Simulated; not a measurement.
# O_N in AlN (P6_3mc), charge −1

How does the lattice of AlN (P6_3mc) respond to O_N at charge −1, and which states lie at the filling edge? The model is a cell of 72 host atoms with 1 N taken out and 1 O put in.

Program: an electronic-structure code. Level of theory: plane-wave PAW DFT, PBE; relaxation and single points of a defect supercell at fixed charge in a uniform background. Results are calculated unless marked as measured.

### 1. Starting point

The cell holds 72 atoms: 36 Al, 35 N and 1 O. Its edges and angles: a = 9.389 Å, b = 9.389 Å, c = 10.035 Å, α = 90.0°, β = 90.0°, γ = 120.0°. It derives from AlN (space group P6_3mc). Nearest the centre at fractional (0.556, 0.444, 0.440): O35 at 0.00 Å, Al26 at 1.90 Å, Al58 at 1.90 Å, Al34 at 1.90 Å, Al33 at 1.91 Å, N28 at 3.09 Å, N32 at 3.09 Å, N60 at 3.09 Å. The cell carries charge −1.

As a file:

```xyz
72
Lattice="9.3893 0.0000 0.0000 -4.6946 8.1313 0.0000 0.0000 0.0000 10.0348" Properties=species:S:1:pos:R:3 pbc="T T T"
Al    1.5649    0.9035    2.5049
Al    0.0000    1.8070    5.0136
N     1.5649    0.9035    4.4192
N     0.0000    1.8070    1.9104
Al    1.5649    0.9035    7.5223
Al    0.0000    1.8070   10.0310
N     1.5649    0.9035    9.4366
N     0.0000    1.8070    6.9279
Al    0.0000    3.6139    2.5049
Al   -1.5649    4.5174    5.0136
N     0.0000    3.6139    4.4192
N    -1.5649    4.5174    1.9104
Al    0.0000    3.6139    7.5223
Al   -1.5649    4.5174   10.0310
N     0.0000    3.6139    9.4366
N    -1.5649    4.5174    6.9279
Al   -1.5649    6.3244    2.5049
Al   -3.1298    7.2279    5.0136
N    -1.5649    6.3244    4.4192
N    -3.1298    7.2279    1.9104
Al   -1.5649    6.3244    7.5223
Al   -3.1298    7.2279   10.0310
N    -1.5649    6.3244    9.4366
N    -3.1298    7.2279    6.9279
Al    4.6946    0.9035    2.5049
Al    3.1298    1.8070    5.0136
N     4.6946    0.9035    4.4192
N     3.1298    1.8070    1.9104
Al    4.6946    0.9035    7.5223
Al    3.1298    1.8070   10.0310
N     4.6946    0.9035    9.4366
N     3.1298    1.8070    6.9279
Al    3.1298    3.6139    2.5049
Al    1.5649    4.5174    5.0136
O     3.1298    3.6139    4.4192
N     1.5649    4.5174    1.9104
Al    3.1298    3.6139    7.5223
Al    1.5649    4.5174   10.0310
N     3.1298    3.6139    9.4366
N     1.5649    4.5174    6.9279
Al    1.5649    6.3244    2.5049
Al    0.0000    7.2279    5.0136
N     1.5649    6.3244    4.4192
N     0.0000    7.2279    1.9104
Al    1.5649    6.3244    7.5223
Al    0.0000    7.2279   10.0310
N     1.5649    6.3244    9.4366
N     0.0000    7.2279    6.9279
Al    7.8244    0.9035    2.5049
Al    6.2595    1.8070    5.0136
N     7.8244    0.9035    4.4192
N     6.2595    1.8070    1.9104
Al    7.8244    0.9035    7.5223
Al    6.2595    1.8070   10.0310
N     7.8244    0.9035    9.4366
N     6.2595    1.8070    6.9279
Al    6.2595    3.6139    2.5049
Al    4.6946    4.5174    5.0136
N     6.2595    3.6139    4.4192
N     4.6946    4.5174    1.9104
Al    6.2595    3.6139    7.5223
Al    4.6946    4.5174   10.0310
N     6.2595    3.6139    9.4366
N     4.6946    4.5174    6.9279
Al    4.6946    6.3244    2.5049
Al    3.1298    7.2279    5.0136
N     4.6946    6.3244    4.4192
N     3.1298    7.2279    1.9104
Al    4.6946    6.3244    7.5223
Al    3.1298    7.2279   10.0310
N     4.6946    6.3244    9.4366
N     3.1298    7.2279    6.9279
```

Screening for the image-charge correction: ε∞ = (4.49, 4.49, 4.72), ε0 = (8.15, 8.15, 9.65), computed on the host (DFPT, PBEsol, on the r2SCAN cell), and a cell off the functional's own equilibrium shifts the ionic part.

The cell's shortest repeat is 9.4 Å.

### 2. Relaxation, PBE

Random displacements of about 0.05 Å break the site symmetry at the start, so that the relaxation can reach a distorted minimum if there is one. Forces are taken at the zone centre alone. The cell holds 1 electron more than the neutral one, with a uniform background that keeps it neutral on the whole.

qm1.relax_smeared/input.yaml reads:

```yaml
crystal:
  lattice:
    - [9.38927087, 9.0e-08, 0.0]
    - [-4.69463551, 8.13134706, 0.0]
    - [0.0, 0.0, 10.03480661]
  atoms:
    - { symbol: Al, position: [0.22222222, 0.11111111, 0.24961769] }
    - { symbol: Al, position: [0.11111111, 0.22222222, 0.49961769] }
    - { symbol: "N", position: [0.22222222, 0.11111111, 0.44038231] }
    - { symbol: "N", position: [0.11111111, 0.22222222, 0.19038231] }
    - { symbol: Al, position: [0.22222222, 0.11111111, 0.74961769] }
    - { symbol: Al, position: [0.11111111, 0.22222222, 0.99961769] }
    - { symbol: "N", position: [0.22222222, 0.11111111, 0.94038231] }
    - { symbol: "N", position: [0.11111111, 0.22222222, 0.69038231] }
    - { symbol: Al, position: [0.22222222, 0.44444444, 0.24961769] }
    - { symbol: Al, position: [0.11111111, 0.55555556, 0.49961769] }
    - { symbol: "N", position: [0.22222222, 0.44444444, 0.44038231] }
    - { symbol: "N", position: [0.11111111, 0.55555556, 0.19038231] }
    - { symbol: Al, position: [0.22222222, 0.44444444, 0.74961769] }
    - { symbol: Al, position: [0.11111111, 0.55555556, 0.99961769] }
    - { symbol: "N", position: [0.22222222, 0.44444444, 0.94038231] }
    - { symbol: "N", position: [0.11111111, 0.55555556, 0.69038231] }
    - { symbol: Al, position: [0.22222222, 0.77777778, 0.24961769] }
    - { symbol: Al, position: [0.11111111, 0.88888889, 0.49961769] }
    - { symbol: "N", position: [0.22222222, 0.77777778, 0.44038231] }
    - { symbol: "N", position: [0.11111111, 0.88888889, 0.19038231] }
    - { symbol: Al, position: [0.22222222, 0.77777778, 0.74961769] }
    - { symbol: Al, position: [0.11111111, 0.88888889, 0.99961769] }
    - { symbol: "N", position: [0.22222222, 0.77777778, 0.94038231] }
    - { symbol: "N", position: [0.11111111, 0.88888889, 0.69038231] }
    - { symbol: Al, position: [0.55555556, 0.11111111, 0.24961769] }
    - { symbol: Al, position: [0.44444444, 0.22222222, 0.49961769] }
    - { symbol: "N", position: [0.55555556, 0.11111111, 0.44038231] }
    - { symbol: "N", position: [0.44444444, 0.22222222, 0.19038231] }
    - { symbol: Al, position: [0.55555556, 0.11111111, 0.74961769] }
    - { symbol: Al, position: [0.44444444, 0.22222222, 0.99961769] }
    - { symbol: "N", position: [0.55555556, 0.11111111, 0.94038231] }
    - { symbol: "N", position: [0.44444444, 0.22222222, 0.69038231] }
    - { symbol: Al, position: [0.55555556, 0.44444444, 0.24961769] }
    - { symbol: Al, position: [0.44444444, 0.55555556, 0.49961769] }
    - { symbol: O, position: [0.55555556, 0.44444444, 0.44038231] }
    - { symbol: "N", position: [0.44444444, 0.55555556, 0.19038231] }
    - { symbol: Al, position: [0.55555556, 0.44444444, 0.74961769] }
    - { symbol: Al, position: [0.44444444, 0.55555556, 0.99961769] }
    - { symbol: "N", position: [0.55555556, 0.44444444, 0.94038231] }
    - { symbol: "N", position: [0.44444444, 0.55555556, 0.69038231] }
    - { symbol: Al, position: [0.55555556, 0.77777778, 0.24961769] }
    - { symbol: Al, position: [0.44444444, 0.88888889, 0.49961769] }
    - { symbol: "N", position: [0.55555556, 0.77777778, 0.44038231] }
    - { symbol: "N", position: [0.44444444, 0.88888889, 0.19038231] }
    - { symbol: Al, position: [0.55555556, 0.77777778, 0.74961769] }
    - { symbol: Al, position: [0.44444444, 0.88888889, 0.99961769] }
    - { symbol: "N", position: [0.55555556, 0.77777778, 0.94038231] }
    - { symbol: "N", position: [0.44444444, 0.88888889, 0.69038231] }
    - { symbol: Al, position: [0.88888889, 0.11111111, 0.24961769] }
    - { symbol: Al, position: [0.77777778, 0.22222222, 0.49961769] }
    - { symbol: "N", position: [0.88888889, 0.11111111, 0.44038231] }
    - { symbol: "N", position: [0.77777778, 0.22222222, 0.19038231] }
    - { symbol: Al, position: [0.88888889, 0.11111111, 0.74961769] }
    - { symbol: Al, position: [0.77777778, 0.22222222, 0.99961769] }
    - { symbol: "N", position: [0.88888889, 0.11111111, 0.94038231] }
    - { symbol: "N", position: [0.77777778, 0.22222222, 0.69038231] }
    - { symbol: Al, position: [0.88888889, 0.44444444, 0.24961769] }
    - { symbol: Al, position: [0.77777778, 0.55555556, 0.49961769] }
    - { symbol: "N", position: [0.88888889, 0.44444444, 0.44038231] }
    - { symbol: "N", position: [0.77777778, 0.55555556, 0.19038231] }
    - { symbol: Al, position: [0.88888889, 0.44444444, 0.74961769] }
    - { symbol: Al, position: [0.77777778, 0.55555556, 0.99961769] }
    - { symbol: "N", position: [0.88888889, 0.44444444, 0.94038231] }
    - { symbol: "N", position: [0.77777778, 0.55555556, 0.69038231] }
    - { symbol: Al, position: [0.88888889, 0.77777778, 0.24961769] }
    - { symbol: Al, position: [0.77777778, 0.88888889, 0.49961769] }
    - { symbol: "N", position: [0.88888889, 0.77777778, 0.44038231] }
    - { symbol: "N", position: [0.77777778, 0.88888889, 0.19038231] }
    - { symbol: Al, position: [0.88888889, 0.77777778, 0.74961769] }
    - { symbol: Al, position: [0.77777778, 0.88888889, 0.99961769] }
    - { symbol: "N", position: [0.88888889, 0.77777778, 0.94038231] }
    - { symbol: "N", position: [0.77777778, 0.88888889, 0.69038231] }
  host:
    repeats: [3, 3, 2]
    atoms:
      - { symbol: Al, position: [0.66666667, 0.33333333, 0.49923537] }
      - { symbol: Al, position: [0.33333333, 0.66666667, 0.99923537] }
      - { symbol: "N", position: [0.66666667, 0.33333333, 0.88076463] }
      - { symbol: "N", position: [0.33333333, 0.66666667, 0.38076463] }
total_charge: -1
basis:
  ecutwfc: 420
  xc_grid: 2
hamiltonian:
  xc: pbe
  pseudopotentials: { kind: paw, paw: { folder: soft_1 } }
kpoints:
  mp_grid: { grid: [1, 1, 1] }
scf:
  occupations: { method: fermi_dirac, width: 0.01 }
  max_iter: 60
output:
  forces: true
  charged_corrections:
    epsilon: [4.49, 4.49, 4.72]
    static_epsilon: [8.15, 8.15, 9.65]
    defect_position: [0.555556, 0.444444, 0.440382]
relax:
  f_tol: 0.01
  max_steps: 80
  random_displacement: { amplitude: 0.05, seed: 2517 }
checkpoint:
  write: "../qm1.relax_smeared.run"
  compress: false
  write_wavefunctions: true
  write_every: 100000
```

Launch:

```sh
$ dft run input.yaml --threads 4 --pin off --max-ram 7536MiB --backend cpu --events-out ev --progress --plain --runs-dir out
```

Numbers of over 12 decimals in the logs are rounded to 6 here.

The log of the run:

```text
[... repeated set-up lines and file paths are left out, and long positions are rounded to six places ...]
Engine: dft, aarch64-unknown-linux-gnu
Pseudopotentials: kind: paw
Pseudopotential: Al, paw, valence charge 3, recommended cutoff 420 eV (normal), soft_1/Al.paw
Pseudopotential: N, paw, valence charge 5, recommended cutoff 420 eV (normal), soft_1/N.paw
Pseudopotential: O, paw, valence charge 6, recommended cutoff 420 eV (normal), soft_1/O.paw
Functional definition: PBE
  parameter kappa = 0.804
  parameter beta = 0.066725
  exchange = pbe_x(kappa = kappa, mu = beta*pi^2/3)
  correlation = pbe_c(beta = beta)
Crystal: 72 atoms, lattice volume = 766.132 Å³
Basis set: ecut = 420 eV, 14913 PW (Γ), exchange–correlation on 128×128×144 points (8 copies of the dense FFT grid, shifted against one another)
Bands: 217, of which v1, the nominal top of the filled ones, is band 145 counted from 1 (144 counted from 0)
Symmetry: 1 space group operations
k-points: 1
Non-local potential: Al, projectors of the file, l = 0: 2, l = 1: 2, l = 2: 1
Non-local potential: N, projectors of the file, l = 0: 2, l = 1: 2, l = 2: 1
Non-local potential: O, projectors of the file, l = 0: 2, l = 1: 2, l = 2: 1
PAW form: soft (Blöchl's): semilocal exchange-correlation on the pseudo side does not see the compensation charge
PAW one-centre angular grid: Al, 110 points (default); XC on 64 Gauss nodes
PAW one-centre angular grid: N, 110 points (default); XC on 64 Gauss nodes
PAW one-centre angular grid: O, 110 points (default); XC on 64 Gauss nodes
Initial density: superposition of atomic densities (chi_scale 0.1, normalization cell, long waves kept (reshape's long-wave potential 0.19 eV rms))
Initial wavefunctions: pseudopotential atomic-orbital guess
Functional: x = pbe(κ = 0.804, μ = 0.219515), c = pbe(β = 0.066725)
SCF iter   1: F=—  HF=-33491.199780 eV  |F-HF|=—  |Δ(HF+E_count)|=         —  Δρ=1.35e-1  dr2=1.78e2  ethr=3.10e-3  ⟨swp⟩=6.0  Hψ=959  notcnv=0  defer=3
preconditioner: auto → Resta (q_TF=auto, 2.320 Å⁻¹)  ε∞=3.6  [insulator: Δε(μ)=2.002 eV  Ē_g=14.044 eV  σ=0.010 eV  W_gap=1.00  n_scr=162 (ndim 8)  ℏωp=22.8 eV  f_vac=0.000  D(μ)=0.00/eV (n_scr^D=0)  ε∞_Penn≈3.6]
SCF iter   2: F=—  HF=-33440.989062 eV  |F-HF|=—  |Δ(HF+E_count)|=    5.02e1  Δρ=4.59e-2  dr2=9.76e0  ethr=3.10e-3  ⟨swp⟩=3.0  Hψ=460  notcnv=0  defer=67
SCF iter   3: F=—  HF=-33439.290442 eV  |F-HF|=—  |Δ(HF+E_count)|=    1.70e0  Δρ=2.38e-2  dr2=2.78e0  ethr=3.10e-3  ⟨swp⟩=2.0  Hψ=400  notcnv=0  defer=67
SCF iter   4: F=—  HF=-33439.068383 eV  |F-HF|=—  |Δ(HF+E_count)|=   2.22e-1  Δρ=7.73e-3  dr2=3.55e-1  ethr=9.58e-4  ⟨swp⟩=4.0  Hψ=305  notcnv=0  defer=67
SCF iter   5: F=—  HF=-33438.997644 eV  |F-HF|=—  |Δ(HF+E_count)|=   7.07e-2  Δρ=1.43e-3  dr2=1.03e-2  ethr=1.22e-4  ⟨swp⟩=6.0  Hψ=406  notcnv=0  defer=67
SCF iter   6: F=—  HF=-33439.006974 eV  |F-HF|=—  |Δ(HF+E_count)|=   9.33e-3  Δρ=3.48e-4  dr2=9.27e-4  ethr=3.54e-6  ⟨swp⟩=2.0  Hψ=300  notcnv=0  defer=67
SCF iter   7: F=—  HF=-33439.007643 eV  |F-HF|=—  |Δ(HF+E_count)|=   6.69e-4  Δρ=1.53e-4  dr2=1.94e-4  ethr=3.20e-7  ⟨swp⟩=2.0  Hψ=331  notcnv=0  defer=67
SCF iter   8: F=—  HF=-33439.007628 eV  |F-HF|=—  |Δ(HF+E_count)|=   1.51e-5  Δρ=5.68e-5  dr2=2.20e-5  ethr=6.70e-8  ⟨swp⟩=2.0  Hψ=293  notcnv=0  defer=67
SCF iter   9: F=-33439.007627 eV  HF=-33439.007627 eV  |F-HF|=1.68e-7  |Δ(HF+E_count)|=   7.12e-7  Δρ=1.14e-5  dr2=9.11e-7  ethr=8.62e-10  ⟨swp⟩=4.0  Hψ=620  notcnv=0
SCF 1 converged in 9 iterations: F = -33439.007627 eV  dr2 = 9.11e-7
  greatest PAW one-centre occupation: 0.873 electrons in one spin orbital (limit 2), on the O atom at site 34 (counted from 0), in its partial waves of l = 0
relax step   1: F+E_penalty+E_count = -33439.00762667 eV  Δ(F+E_penalty+E_count) = +0.000e0 eV  max|allowed force component| = 2.025e0 eV/Å  Δτ_max = 0.0000 Å  (9 SCF iters, dr2 threshold 2.50e-6 eV, accepted)
[... the SCF cycles and remarks between the steps are left out from here to the last step ...]
relax step   2: F+E_penalty+E_count = -33440.13362557 eV  Δ(F+E_penalty+E_count) = -1.126e0 eV  max|allowed force component| = 1.173e0 eV/Å  Δτ_max = 0.0441 Å  (6 SCF iters, dr2 threshold 1.00e-4 eV, accepted)
relax step   3: F+E_penalty+E_count = -33440.73044928 eV  Δ(F+E_penalty+E_count) = -5.968e-1 eV  max|allowed force component| = 3.077e-2 eV/Å  Δτ_max = 0.0477 Å  (6 SCF iters, dr2 threshold 8.61e-5 eV, accepted)
relax step   4: F+E_penalty+E_count = -33440.73044936 eV  Δ(F+E_penalty+E_count) = -8.230e-8 eV  max|allowed force component| = 3.080e-2 eV/Å  Δτ_max = 0.0000 Å  (6 SCF iters, accepted)
SCF iter   1: F=—  HF=-33440.732037 eV  |F-HF|=—  |Δ(HF+E_count)|=         —  Δρ=2.76e-4  dr2=6.91e-4  ethr=4.89e-6  ⟨swp⟩=6.0  Hψ=563  notcnv=0  defer=68
SCF iter   2: F=—  HF=-33440.731889 eV  |F-HF|=—  |Δ(HF+E_count)|=   1.48e-4  Δρ=1.46e-4  dr2=1.86e-4  ethr=2.38e-7  ⟨swp⟩=1.0  Hψ=250  notcnv=0  defer=68
SCF iter   3: F=—  HF=-33440.731825 eV  |F-HF|=—  |Δ(HF+E_count)|=   6.44e-5  Δρ=2.05e-5  dr2=2.33e-6  ethr=6.40e-8  ⟨swp⟩=2.0  Hψ=254  notcnv=0  defer=68
SCF iter   4: F=—  HF=-33440.731334 eV  |F-HF|=—  |Δ(HF+E_count)|=   4.90e-4  Δρ=7.77e-6  dr2=2.97e-7  ethr=8.03e-10  ⟨swp⟩=2.0  Hψ=294  notcnv=0  defer=68
iter 5 did not close the SCF: its close was put off for the readings that it lacked (scf_convergence_deferred on its scf_iter line)
SCF iter   5: F=-33440.731334 eV  HF=-33440.731334 eV  |F-HF|=1.03e-9  |Δ(HF+E_count)|=   6.48e-8  Δρ=2.14e-6  dr2=2.40e-8  ethr=1.02e-10  ⟨swp⟩=2.0  Hψ=257  notcnv=0  defer=68
SCF iter   6: F=-33440.731334 eV  HF=-33440.731334 eV  |F-HF|=4.58e-10  |Δ(HF+E_count)|=   5.35e-9  Δρ=3.84e-7  dr2=9.43e-10  ethr=8.28e-12  ⟨swp⟩=2.0  Hψ=480  notcnv=0
SCF 5 converged in 6 iterations: F = -33440.731334 eV  dr2 = 9.43e-10
relax step   5: F+E_penalty+E_count = -33440.73133440 eV  Δ(F+E_penalty+E_count) = -8.850e-4 eV  max|allowed force component| = 2.606e-3 eV/Å  Δτ_max = 0.0033 Å  (6 SCF iters, accepted)
NSCF: frozen V_eff on 1 k-points
the band table was solved once a step of the walk had ended and its energy, with any forces and stress, was formed, with the checks that follow a solve (1123 applications of the Hamiltonian). They found nothing against the state; [...]
SCF converged after 6 iterations
Free energy (F): -33440.731334 eV
Harris-Foulkes:  -33440.731334 eV  (|F-HF|=4.58e-10)
Internal energy: -33440.731334 eV  (E = F + TS)
E sigma→0 (E₀):  -33440.731334 eV
Fermi energy:    11.350628 eV
--- Per-component energies (eV) ---
  E_band       = 511.755791
  E_kinetic    = 5684.760364
  E_local      = -7838.296527  (includes V_loc(G=0)·N_el)
  E_nonlocal   = 1621.670697
  E_hartree    = 2904.189517
  E_xc         = -3584.632042
  E_vxc        = -3876.414353  (∫ρ·V_xc dr)
  E_paw        = -21555.092852  (= ΣΔE_a)
  E_vpaw       = -888.373069  (= ΣTr[D̂ρ^β])
  E_aug_tail   = 0.030732  (compensation charges beyond the density's cutoff)
  E_ewald      = -10673.361224
  E_smearing   = -0.000000  (= −TS)
  E_closure    = 0.000000  (closes the sum)
  E_deformation_potential = -16.839592  (in the stress; not in F)
  Σ components = -33440.731334   (vs F -33440.731334, Δ=0.00e0)
--- Forces (eV/Å), atoms counted from 1 ---
  atom   1  Al    -0.00070761    -0.00030588     0.00048611
  atom   2  Al    -0.00046038    -0.00038461     0.00023070
  [... 23 atoms left out ...]
  atom  26  Al    -0.00143751    -0.00188567     0.00087782
  [... 1 atom left out ...]
  atom  28  N     -0.00012376     0.00129393     0.00065258
  [... 3 atoms left out ...]
  atom  32  N      0.00097365    -0.00031676    -0.00076995
  atom  33  Al     0.00054192     0.00003700    -0.00219987
  atom  34  Al    -0.00102091     0.00106494     0.00196778
  atom  35  O      0.00054227     0.00067140     0.00075046
  atom  36  N      0.00005362    -0.00107167     0.00159008
  [... 21 atoms left out ...]
  atom  58  Al     0.00173509     0.00042038     0.00101498
  [... 1 atom left out ...]
  atom  60  N      0.00019926    -0.00024270     0.00146155
  [... 3 atoms left out ...]
  atom  64  N      0.00013846    -0.00092425    -0.00128196
  [... 8 atoms left out ...]
  max |Σ_I F_I| component: 1.16e-4 eV/Å
--- Charged-cell corrections in eV (Makov–Payne, q = -1.000 e, ε = [8.150, 8.150, 9.650]) ---
  F (periodic)     = -33440.731334  (uncorrected; the corrections below are reported, never added to it)
  E_corr1          = +0.260789  (monopole, q²α_M/2ε̄L, of the cell on which ε is isotropic)
  F Makov-Payne    = -33440.470545  (F + E_corr1; no measured alignment; for a localised charge, not one spread in a band: unchecked)
  no potential alignment in this run, which stands beside a crystal: run the host's input off dft write-host-input, and read the two finished runs by dft place-levels (neither reads a slab, a wire or a sheet, whose cell leaves a vacuum)
--- Band table (eV) ---
  k-point 0: bands = ["-11.7998", "-8.0136", "-7.2110", "-7.1607", [... 209 left out ...] "17.1510", "17.3304", "17.8581", "17.8726"]
--- Relaxed structure (5 steps of the walk, 5 accepted, 0 SCFs on fresh bases) ---
  F+E_penalty+E_count = -33440.73133440 eV   max|allowed force component| = 2.606e-3 eV/Å
  atoms:
    - { symbol: Al, position: [0.221379, 0.111380, 0.248563] }
    - { symbol: Al, position: [0.110668, 0.222455, 0.499591] }
    [... 23 atoms left out ...]
    - { symbol: Al, position: [0.441382, 0.217125, 0.500688] }
    [... 1 atom left out ...]
    - { symbol: N, position: [0.443959, 0.222291, 0.190024] }
    [... 3 atoms left out ...]
    - { symbol: N, position: [0.444386, 0.223160, 0.690111] }
    - { symbol: Al, position: [0.555151, 0.444698, 0.240420] }
    - { symbol: Al, position: [0.441372, 0.558499, 0.500686] }
    - { symbol: O, position: [0.555148, 0.444696, 0.437237] }
    - { symbol: N, position: [0.443961, 0.555913, 0.190024] }
    [... 21 atoms left out ...]
    - { symbol: Al, position: [0.782740, 0.558498, 0.500691] }
    [... 1 atom left out ...]
    - { symbol: N, position: [0.777560, 0.555901, 0.190031] }
    [... 3 atoms left out ...]
    - { symbol: N, position: [0.776715, 0.555483, 0.690118] }
    [... 8 atoms left out ...]
```

The job ended after 18 s (4 threads of Arm Neoverse V2, shared host; peak memory 0.86 GiB; 65 s of CPU time).

The steps of the relaxation:

| step | energy less that of the first step (eV) | largest force component (eV/Å) |
| --- | --- | --- |
| 1 | 0.0000 | 2.0248 |
| 2 | -1.1260 | 1.1734 |
| 3 | -1.7228 | 0.0308 |
| 4 | -1.7228 | 0.0308 |
| 5 | -1.7237 | 0.0026 |

The atoms that moved most (Å, from the sites as typed, ahead of the random displacement, the mean shift of all atoms taken out):

| atom | dx | dy | dz | length |
| --- | --- | --- | --- | --- |
| Al33 | 0.000 | 0.000 | -0.088 | 0.088 |
| Al34 | -0.038 | 0.022 | 0.015 | 0.046 |
| Al58 | 0.038 | 0.022 | 0.016 | 0.046 |
| Al26 | 0.000 | -0.044 | 0.016 | 0.046 |
| O35 | 0.000 | 0.000 | -0.027 | 0.027 |
| Al30 | 0.000 | -0.010 | -0.013 | 0.017 |
| Al38 | -0.009 | 0.005 | -0.013 | 0.017 |
| Al62 | 0.009 | 0.005 | -0.013 | 0.017 |

The largest force component ends at 0.0026 eV/Å, within the tolerance of 0.01 eV/Å. The energy fell by 1.72 eV, counted from the randomly displaced start.

Neighbours of O35 at the end:

| atom | distance (Å) |
| --- | --- |
| Al26 | 1.957 |
| Al34 | 1.957 |
| Al58 | 1.957 |
| Al33 | 1.975 |
| N60 | 3.070 |
| N36 | 3.070 |
| N28 | 3.070 |
| N32 | 3.112 |
| N40 | 3.112 |
| N64 | 3.112 |
| N3 | 3.122 |
| N11 | 3.123 |
| N27 | 3.123 |
| N59 | 3.123 |
| N43 | 3.123 |
| N67 | 3.123 |

[end of part 1 of 2]

[Logs are printed without paths, hosts, clocks, repeated set-up lines and the standing remarks that a program may print on its own settings, such as how far it seeks lower states.]

[Hosts, paths, dates, database ids (printed as entryN), source tags and the programs' standing remarks are cut or masked in the printed files.]

[A defect's name tells the site on which it was built; relaxed atoms can leave that site.]

[For some hosts the program warned that the k-mesh of the response run may be too coarse for force constants and the static dielectric constant; such warnings are not shown here.]
